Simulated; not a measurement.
# LiVO2: orbital moments and g values

Wanted: g, the zero-field splitting and the hyperfine couplings of LiVO2.

Program: an electronic-structure code. Level of theory: DFT, PBE+U, plane-wave PAW, PAW set soft_2, collinear spin, scalar-relativistic. Results are calculated unless marked as measured.

## (1) The structure

The structure is trigonal, space group R-3m (No. 166). Conventional cell: a = 2.837 Å, b = 2.837 Å, c = 14.773 Å, α = 90.00°, β = 90.00°, γ = 120.00°. Nearest to V lie 6 O at 1.98 Å. Nearest to O lie 3 V at 1.98 Å and 3 Li at 2.12 Å. Li has 6 O at 2.12 Å nearest. Farther neighbours and most contacts between anions are not listed.

The structure is an entry of the Crystallography Open Database.

The primitive cell that is run holds one V ion, whose images are parallel to it.

## (2) Ground state and spin-orbit pass

One collinear run gives the spin density, also at the nuclei; a second pass then couples the two spin channels by spin-orbit coupling for several directions of the moment, which gives orbital moments and direction energies. U = 3 eV on V is meant to offset the tendency of semilocal functionals to spread the spin.

The input, input.yaml:

```yaml
crystal:
  lattice:
    - [1.41865, 0.8190579594, 4.9244666667]
    - [-1.41865, 0.8190579594, 4.9244666667]
    - [0.0, -1.6381159188, 4.9244666667]
  atoms:
    - { symbol: V, position: [0.5, 0.5, 0.5], spin: 2.0 }
    - { symbol: O, position: [0.7582, 0.7582, 0.7582] }
    - { symbol: O, position: [0.2418, 0.2418, 0.2418] }
    - { symbol: Li, position: [0.0, 0.0, 0.0] }
magnetization:
  spin_polarized: true
kpoints:
  mp_grid: { grid: [7, 7, 7] }
scf:
  lower_state_search: "off"
  occupations: { method: fermi_dirac, width: 0.01 }
hamiltonian:
  xc: pbe
  hubbard: [{ species: V, l: d, u_eff: 3 }]
output:
  efg:
    contact_densities: true
    quadrupole_moments_barn: { V: -0.052, O: -0.02558, Li: -0.0401 }
  forces: true
  eigenstates:
    nscf_kmesh: { grid: [7, 7, 7] }
    top_band: c27
    magnetocrystalline_anisotropy:
      directions:
# [... lines on directions and stored grids left out ...]
```

Run with:

```console
$ dft run input.yaml --threads 2 --pin off --max-ram 5120MiB --backend cpu --events-out ev --progress --plain --runs-dir out
```

Numbers of over 12 decimals in the logs are rounded to 6 here.

Output:

```text
basis.fft_grid_basis auto: the FFT boxes are laid along the combinations [[1, -1, 0], [0, 1, 0], [0, -1, 1]] of the cell's own vectors, 2.837, 5.190 and 2.837 Å long. The dense box has 20×36×20 points. Along the cell's own vectors, as sized, it would have 36×36×36, 3.24 times as many. Of the 12 symmetry operations that the crystal satisfies within crystal.symmetry.tolerance (time reversal apart; of a slab, those that [...]
[...]
Engine: dft, aarch64-unknown-linux-gnu
Pseudopotentials: kind: paw
Pseudopotential: V, paw, valence charge 13, recommended cutoff 420 eV (normal), V.paw
Pseudopotential: O, paw, valence charge 6, recommended cutoff 420 eV (normal), O.paw
Pseudopotential: Li, paw, valence charge 3, recommended cutoff 420 eV (normal), Li.paw
Functional definition: PBE
  parameter kappa = 0.804
  parameter beta = 0.066725
  exchange = pbe_x(kappa = kappa, mu = beta*pi^2/3)
  correlation = pbe_c(beta = beta)
Crystal: 4 atoms, lattice volume = 34.332 Å³
Basis set: ecut = 420 eV, 671 PW (Γ), FFT grids on a1−a2, a2, −a2+a3, exchange–correlation on 40×72×40 points (8 copies of the dense FFT grid, shifted against one another)
Bands: 19, of which v1, the nominal top of the filled ones, is band 14 counted from 1 (13 counted from 0)
Symmetry: 12 space group operations
Space group: R-3m (ITA 166), of the structure as read, at distance tolerance 3.3e-5 Å
Magnetic group: BNS 166.97 (UNI 1327), of the structure as read, at distance tolerance 3.3e-5 Å
k-points: 44 of 343
Non-local potential: V, projectors of the file, l = 0: 3, l = 1: 2, l = 2: 3, l = 3: 1
Non-local potential: O, projectors of the file, l = 0: 2, l = 1: 2, l = 2: 1
Non-local potential: Li, projectors of the file, l = 0: 3, l = 1: 2, l = 2: 1
PAW form: soft (Blöchl's): semilocal exchange-correlation on the pseudo side does not see the compensation charge
PAW one-centre angular grid: V, 590 points (default); XC on 64 Gauss nodes
PAW one-centre angular grid: O, 110 points (default); XC on 64 Gauss nodes
PAW one-centre angular grid: Li, 110 points (default); XC on 64 Gauss nodes
Initial density: superposition of atomic densities (chi_scale 0.1, normalization cell, long waves kept (reshape's long-wave potential 0.07 eV rms))
Starting moments: Σ|m| = 2 μB on 1 of 4 sites
Initial wavefunctions: pseudopotential atomic-orbital guess
Functional: x = pbe(κ = 0.804, μ = 0.219515), c = pbe(β = 0.066725)
SCF iter   1: F=—  HF=-4253.340392 eV  |F-HF|=—  |Δ(HF+E_count)|=         —  Δρ=7.15e-2 (↑7.15e-2 ↓4.91e-2)  dr2=5.06e0  dr2_m=1.67e-1  M=2.000 μB ∫|m|=2.325 μB  β_m=1.00  ethr=3.10e-3  ⟨swp⟩=4.5  Hψ=6672  notcnv=0
preconditioner: auto → Kerker (q_TF=auto, 2.637 Å⁻¹)  [metal: Δε(μ)=0.014 eV  Ē_g=10.798 eV  σ=0.010 eV  W_gap=0.32  n_scr=10 (ndim 8)  ℏωp=26.9 eV  f_vac=0.000  D(μ)=4.35/eV (n_scr^D=60)]
spin=Collinear: Kerker preconditioning applied to the charge; magnetization (m = ρ↑ − ρ↓) channel mixes plain (no charge-response kernel on spin).
SCF iter   2: F=—  HF=-4253.117038 eV  |F-HF|=—  |Δ(HF+E_count)|=   2.23e-1  Δρ=2.74e-2 (↑2.74e-2 ↓2.40e-2)  dr2=9.93e-1  dr2_m=1.92e-2  M=2.000 μB ∫|m|=2.246 μB  β_m=0.30  ethr=3.10e-3  ⟨swp⟩=2.5  Hψ=3838  notcnv=0  defer=44
preconditioner: auto → none  [insulator: Δε(μ)=0.061 eV  Ē_g=11.551 eV  σ=0.010 eV  W_gap=0.69  n_scr=10 (ndim 8)  ℏωp=26.9 eV  f_vac=0.000  D(μ)=0.27/eV (n_scr^D=0)  ε∞_Penn≈6.4]
SCF iter   3: F=—  HF=-4253.140019 eV  |F-HF|=—  |Δ(HF+E_count)|=   2.30e-2  Δρ=1.76e-2 (↑1.76e-2 ↓1.31e-2)  dr2=1.45e-1  dr2_m=2.63e-2  M=2.000 μB ∫|m|=2.192 μB  β_m=0.30  ethr=3.10e-3  ⟨swp⟩=2.2  Hψ=2577  notcnv=0  defer=44
SCF iter   4: F=—  HF=-4253.287905 eV  |F-HF|=—  |Δ(HF+E_count)|=   1.48e-1  Δρ=1.44e-2 (↑1.44e-2 ↓7.92e-3)  dr2=2.01e-2  dr2_m=2.61e-2  M=2.000 μB ∫|m|=2.157 μB  β_m=0.30  ethr=5.17e-4  ⟨swp⟩=2.3  Hψ=3020  notcnv=0  defer=44
SCF iter   5: F=—  HF=-4253.402692 eV  |F-HF|=—  |Δ(HF+E_count)|=   1.15e-1  Δρ=9.01e-3 (↑9.01e-3 ↓6.83e-3)  dr2=1.39e-3  dr2_m=1.93e-2  M=2.000 μB ∫|m|=2.135 μB  β_m=0.30  ethr=7.19e-5  ⟨swp⟩=2.4  Hψ=3319  notcnv=0  defer=44
SCF iter   6: F=—  HF=-4253.475470 eV  |F-HF|=—  |Δ(HF+E_count)|=   7.28e-2  Δρ=9.74e-3 (↑9.74e-3 ↓5.38e-3)  dr2=2.97e-3  dr2_m=1.75e-2  M=2.000 μB ∫|m|=2.115 μB  β_m=0.30  ethr=4.98e-6  ⟨swp⟩=2.0  Hψ=3379  notcnv=0  defer=44
SCF iter   7: F=—  HF=-4253.528785 eV  |F-HF|=—  |Δ(HF+E_count)|=   5.33e-2  Δρ=7.74e-3 (↑7.74e-3 ↓5.49e-3)  dr2=1.18e-3  dr2_m=1.34e-2  M=2.000 μB ∫|m|=2.099 μB  β_m=0.30  ethr=4.98e-6  ⟨swp⟩=2.0  Hψ=3458  notcnv=0  defer=44
SCF iter   8: F=—  HF=-4253.568396 eV  |F-HF|=—  |Δ(HF+E_count)|=   3.96e-2  Δρ=7.31e-3 (↑7.31e-3 ↓4.26e-3)  dr2=1.30e-3  dr2_m=1.03e-2  M=2.000 μB ∫|m|=2.087 μB  β_m=0.30  ethr=4.20e-6  ⟨swp⟩=2.1  Hψ=3202  notcnv=0  defer=44
SCF iter   9: F=—  HF=-4253.594626 eV  |F-HF|=—  |Δ(HF+E_count)|=   2.62e-2  Δρ=4.79e-3 (↑4.79e-3 ↓4.67e-3)  dr2=6.29e-5  dr2_m=7.01e-3  M=2.000 μB ∫|m|=2.077 μB  β_m=0.30  ethr=4.20e-6  ⟨swp⟩=2.1  Hψ=3293  notcnv=0  defer=44
Mixer restart at iter 9: flushing history
spin-set hold released at iteration 9 (site moments contracting): the magnetisation degrees of freedom join the quasi-Newton model from the next iteration; the mixer history was flushed
[...]
SCF iter  12: F=—  HF=-4253.644521 eV  |F-HF|=—  |Δ(HF+E_count)|=   6.70e-4  Δρ=1.14e-3 (↑1.14e-3 ↓4.91e-4)  dr2=4.20e-4  dr2_m=1.35e-4  M=2.000 μB ∫|m|=2.041 μB  β_m=0.53  ethr=2.25e-7  ⟨swp⟩=2.7  Hψ=3934  notcnv=0  defer=44
SCF iter  13: F=—  HF=-4253.644753 eV  |F-HF|=—  |Δ(HF+E_count)|=   2.32e-4  Δρ=5.83e-4 (↑5.83e-4 ↓3.23e-4)  dr2=1.94e-5  dr2_m=5.67e-5  M=2.000 μB ∫|m|=2.041 μB  β_m=0.73  ethr=2.25e-7  ⟨swp⟩=2.0  Hψ=3134  notcnv=0  defer=44
SCF iter  14: F=—  HF=-4253.644851 eV  |F-HF|=—  |Δ(HF+E_count)|=   9.80e-5  Δρ=1.70e-4 (↑1.11e-4 ↓1.70e-4)  dr2=2.15e-5  dr2_m=2.66e-6  M=2.000 μB ∫|m|=2.040 μB  β_m=0.62  ethr=6.93e-8  ⟨swp⟩=2.1  Hψ=2793  notcnv=0  defer=44
SCF iter  15: F=—  HF=-4253.644846 eV  |F-HF|=—  |Δ(HF+E_count)|=   5.17e-6  Δρ=6.60e-5 (↑6.60e-5 ↓2.75e-5)  dr2=3.68e-7  dr2_m=6.24e-7  M=2.000 μB ∫|m|=2.039 μB  β_m=0.81  ethr=6.93e-8  ⟨swp⟩=2.0  Hψ=2320  notcnv=0  defer=44
iter 16 met the thresholds in force, and the SCF goes on: an eigenvalue changes by 0.96 meV, over its tolerance of 0.50 meV (output.eigenvalues, Limitations)
SCF iter  16: F=-4253.644848 eV  HF=-4253.644848 eV  |F-HF|=3.11e-8  |Δ(HF+E_count)|=   1.58e-6  Δρ=1.08e-5 (↑1.08e-5 ↓6.45e-6)  dr2=5.14e-8  dr2_m=7.36e-9  M=2.000 μB ∫|m|=2.039 μB  β_m=0.76  ethr=3.57e-10  ⟨swp⟩=7.9  Hψ=9595  notcnv=0
iter 17 met the thresholds in force, and the SCF goes on: an eigenvalue changes by 0.10 meV, over its tolerance of 0.06 meV (output.eigenvalues, Limitations)
SCF iter  17: F=-4253.644848 eV  HF=-4253.644848 eV  |F-HF|=1.92e-10  |Δ(HF+E_count)|=   2.61e-9  Δρ=3.45e-6 (↑3.26e-6 ↓3.45e-6)  dr2=5.91e-9  dr2_m=1.87e-9  M=2.000 μB ∫|m|=2.039 μB  β_m=1.00  ethr=1.84e-10  ⟨swp⟩=4.9  Hψ=8129  notcnv=0
Mixer restart at iter 17: flushing history
SCF iter  18: F=-4253.644848 eV  HF=-4253.644848 eV  |F-HF|=2.02e-8  |Δ(HF+E_count)|=   8.87e-9  Δρ=4.12e-6 (↑4.12e-6 ↓3.47e-6)  dr2=2.27e-8  dr2_m=1.31e-10  M=2.000 μB ∫|m|=2.039 μB  ethr=2.11e-11  ⟨swp⟩=4.7  Hψ=8153  notcnv=0
SCF 1 converged in 18 iterations: F = -4253.644848 eV  dr2 = 2.27e-8
  greatest PAW one-centre occupation: 1.000 electrons in one spin orbital (limit 2), on the Li atom at site 3 (counted from 0), in its partial waves of l = 0
NSCF: frozen V_eff on 44 k-points
Magnetocrystalline anisotropy: 0 of 44 k-points coupled
Magnetocrystalline anisotropy: 44 of 44 k-points coupled
SCF converged after 18 iterations
an eigenvalue changed by more than its tolerance at an iteration that met the thresholds in force, so the SCF went on 2 times, its first undamped step at iteration 17: the last check found none over its tolerance
Magnetization: 2.0000 μB (15.0000 up, 13.0000 down)
Absolute magnetization: 2.0401 μB (∫|ρ↑−ρ↓|, with the PAW one-centre terms)
Spin contamination: 0.0092 ħ² per cell (⟨S²⟩ above its minimum at these occupations)
Per-site moments (μB) at R_I (Å): [(1.501009, 0.816236), (0.021417, 0.816236), (0.021417, 0.816236), (-0.000845529, 0.876213)]
Free energy (F): -4253.644848 eV
Harris-Foulkes:  -4253.644848 eV  (|F-HF|=2.02e-8)
Internal energy: -4253.644848 eV  (E = F + TS)
E sigma→0 (E₀):  -4253.644848 eV
Fermi energy:    12.081652 eV
[...]
--- Forces (eV/Å), atoms counted from 1 ---
  atom   1  V      0.00000000    -0.00000000     0.00000000
  atom   2  O      0.00000000    -0.00000000    -1.22332665
  atom   3  O      0.00000000    -0.00000000     1.22332665
  atom   4  Li     0.00000000    -0.00000000    -0.00000000
  max |Σ_I F_I| component: 6.66e-16 eV/Å
--- PAW observables at the nuclei: V_zz in 10²¹ V/m², potentials from the cell's mean, atoms counted from 1 ---
  atom   1  V  V_zz =    +9.005318   η = 0.0000   by run symmetry: allowed   C_q = -11.3229 MHz
            electrostatic potential = -2692.087875 V   contact ρ = 66002.224580 e/Å³   contact ρ_s (e/Å³): all electrons -1.350559, valence +1.724501
  atom   2  O  V_zz =    +1.195713   η = 0.0000   by run symmetry: allowed   C_q = -0.7396 MHz
            electrostatic potential = -625.402107 V   contact ρ = 2155.857976 e/Å³   contact ρ_s (e/Å³): all electrons -0.061279, valence -0.028643
  atom   3  O  V_zz =    +1.195713   η = 0.0000   by run symmetry: allowed   C_q = -0.7396 MHz
            electrostatic potential = -625.402107 V   contact ρ = 2155.857976 e/Å³   contact ρ_s (e/Å³): all electrons -0.061279, valence -0.028643
  atom   4  Li V_zz =    -0.018822   η = 0.0000   by run symmetry: allowed   C_q = +0.0182 MHz
            electrostatic potential = -173.251929 V   contact ρ = 94.456836 e/Å³   contact ρ_s (e/Å³): all electrons +0.005896, valence +0.005453
--- Band table (eV; the first three rows and the last of 88) ---
[...]
Occupation matrices written to <dir>
```

Elapsed: 35 s, on 2 threads of Arm Neoverse V2, shared host; peak memory 0.42 GiB; 70 s of CPU time.

The cell carries 2.00 μB, S = 1 on each ion. V (atom 1) has 6 O at 1.98 Å round it and 1.50 μB in its sphere.

Energies and orbital moments by direction:

| direction | energy (meV) | orbital moment (μB) | on atom 1 (μB) |
| --- | --- | --- | --- |
| [1 0 0] | 0.0000 | -0.0796 | -0.0778 |
| [0 1 0] | 0.0000 | -0.0796 | -0.0778 |
| [0 0 1] | 0.2067 | -0.0275 | -0.0290 |
| [1 1 0] | 0.0000 | -0.0796 | -0.0778 |
| [1 0 1] | 0.1033 | -0.0535 | -0.0534 |
| [0 1 1] | 0.1032 | -0.0535 | -0.0534 |
| [1 1 1] | 0.0688 | -0.0622 | -0.0615 |

With g(n) = 2.0023 + L(n)/S, L and S summed over the cell's ions (S = 1), fitted to a symmetric tensor and averaged over the point group, the principal values are:

```
     g  axis x  axis y  axis z
1.9227    1.00    0.00    0.00
1.9227    0.00    1.00    0.00
1.9749    0.00    0.00    1.00
```

The direction energies per ion, fitted to a tensor and divided by S(S − 1/2), give D = +3.33 cm⁻¹ (+99.9 GHz).

Contact couplings, A_iso = (4μ₀/3h) μB g_N μN ρ_s(0)/2S, with the ion's S:

| atom | nucleus | atoms with this value | A_iso (MHz) |
| --- | --- | --- | --- |
| 1 | ⁵¹V | 1 | -117.7 |
| 2 | ¹⁷O | 2 | 2.7 |
| 4 | ⁷Li | 1 | 0.8 |

The ion's own value rests on core polarisation and comes out too small in this program at this level.

## (3) Cost against result

No level is known beforehand to be right for these quantities, so the functional, U, numerical settings and the positions are varied. All functionals run on PAW datasets made for PBE. Left out: PBE, where the moment isn't a whole number.

Times are on 2 threads of Arm Neoverse V2, shared host.

| run | mesh | time | moment (μB) | g₁ | g₂ | g₃ | D (MHz) | A_iso ⁵¹V (MHz) | A_iso ¹⁷O (MHz) |
| --- | --- | --- | --- | --- | --- | --- | --- | --- | --- |
| PBE+U V 3 eV | 7×7×7 | 35 s | 2.00 | 1.9227 | 1.9227 | 1.9749 | 99940 | -117.7 | 2.7 |
| r2SCAN | 7×7×7 | 24 s | 2.00 | 1.9699 | 1.9699 | 1.9726 | 21443 | -131.0 | -2.7 |
| PBE+U V 3 eV, relaxed positions | 7×7×7 | 34 s | 2.00 | 1.9299 | 1.9299 | 1.9745 | 90292 | -129.3 | 2.1 |
| PBE+U V 3 eV, cutoff 750 eV | 7×7×7 | 40 s | 2.00 | 1.9230 | 1.9230 | 1.9749 | 99335 | -117.5 | 2.7 |

## (4) A run with a fault

One setting is now spoilt on purpose, to see whether the program objects and how far the results move.

input.yaml, as its differences from that of step 2:

```diff
@@ -31 +31,3 @@
 # [... lines on directions and stored grids left out ...]
+basis:
+  ecutwfc: 200
```

Output:

```text
Warning: basis.ecutwfc = 200 eV is below the records' recommended 420 eV, and the density's cutoff is lower with it unless basis.ecutrho_ratio is high enough to keep the records' density cutoff: compare with a run at a higher cutoff
[...]
Crystal: 4 atoms, lattice volume = 34.332 Å³
Basis set: ecut = 200 eV, 221 PW (Γ), FFT grids on a1−a3, a2−a3, a3, exchange–correlation on 30×30×48 points (8 copies of the dense FFT grid, shifted against one another)
Bands: 19, of which v1, the nominal top of the filled ones, is band 14 counted from 1 (13 counted from 0)
[... 1 set-up line as in the run before ...]
[...]
k-points: 44 of 343
[...]
Starting moments: Σ|m| = 2 μB on 1 of 4 sites
[...]
Free energy (F): -4234.449557 eV
[...]
Internal energy: -4234.449557 eV  (E = F + TS)
E sigma→0 (E₀):  -4234.449557 eV
Fermi energy:    12.073087 eV
[...]
--- Forces (eV/Å), atoms counted from 1 ---
  atom   1  V      0.00000000     0.00000000     0.00000000
  atom   2  O      0.00000000     0.00000000    -3.03183790
  atom   3  O      0.00000000    -0.00000000     3.03183790
  atom   4  Li    -0.00000000    -0.00000000     0.00000000
  max |Σ_I F_I| component: 6.94e-18 eV/Å
[...]
atom   1  V  V_zz =    +7.953625   η = 0.0000   by run symmetry: allowed   C_q = -10.0005 MHz
[...]
atom   2  O  V_zz =    +0.856885   η = 0.0000   by run symmetry: allowed   C_q = -0.5300 MHz
[...]
atom   3  O  V_zz =    +0.856885   η = 0.0000   by run symmetry: allowed   C_q = -0.5300 MHz
[...]
--- Band table (eV; the first three rows and the last of 88) ---
[...]
Occupation matrices written to <dir>
[key lines of the parts left out:]
SCF converged after 14 iterations
Magnetization: 2.0000 μB (15.0000 up, 13.0000 down)
```

The job ended after 31 s (2 threads; peak memory 0.39 GiB; 61 s of CPU time).

The run ends with a warning (cutoff below recommended), and it is unsound (the cutoff lies far under what the files want): g averages 1.9542 against 1.9401 and A_iso on V (atom 1) is -106.0 MHz against -117.7. The fix: keep the cutoff that the datasets recommend.

## (5) Outcome

| Quantity | Value |
| --- | --- |
| spin | S = 1 on V (as for V³⁺ d²), 6 O at 1.98 Å |
| g | ⊥ 1.9227, ∥ 1.9749 |
| D | +3.33 cm⁻¹ (+99.9 GHz) |
| A_iso on V, atom 1 | -117.7 MHz (⁵¹V) |
| A_iso on O, atom 2 | 2.7 MHz (¹⁷O), unsettled: -2.7 to 2.7 over the runs |
| A_iso on Li, atom 4 | 0.8 MHz (⁷Li), unsettled: -0.4 to 0.8 over the runs |

As a paramagnet of local spins, LiVO2 has S = 1 on each ion and g = ⊥ 1.9227, ∥ 1.9749, with D = +3.33 cm⁻¹ (+99.9 GHz) (PBE+U V 3 eV); the run puts the contact coupling on V at -118 MHz. The shift is negative: in a shell less than half full the orbital moment opposes the spin. D > 0: the spin prefers the plane across the main axis. The run with cutoff 750 eV moves g by 0.0003. Over the levels the principal g values move by up to 0.0472. Over the levels whose D holds up it spans +0.715 cm⁻¹ (+21.4 GHz) to +3.33 cm⁻¹ (+99.9 GHz). Relaxing the positions moves the mean g by +0.0047 and D from 99940 to 90292 MHz. Forces of up to 1.2 eV/Å remain on the given positions, so the site's shape, and with it g and the couplings, may be off. Orbital moments are counted in the atomic spheres alone. The contact coupling of a d ion comes from core polarisation, which the runs underestimate, at times by more than half, by the functional and perhaps by the program's treatment of the core; the orbital part of the hyperfine coupling isn't included. This ion's orbital ground state is degenerate or nearly so in a regular site, where one determinant with spin-orbit coupling in second variation is unsure and g hangs on the level. The parallel pattern is a device, not a claim about the crystal's order. In it the couplings also hold the fields sent by neighbouring ions, which cancel in part in other patterns, so they aren't those of a dilute ion. In a concentrated magnet the direction energies also hold anisotropic exchange.

[Logs are printed without paths, hosts, clocks, repeated set-up lines and the standing remarks that a program may print on its own settings, such as how far it seeks lower states.]

[Hosts, paths, dates, database ids (printed as entryN), source tags and the programs' standing remarks are cut or masked in the printed files.]

[A later check with an all-electron program, on Mn²⁺ in one crystal, gave about the same coupling, so for Mn the shortfall against experiment is probably not the program's treatment of the core; other ions were not checked so.]
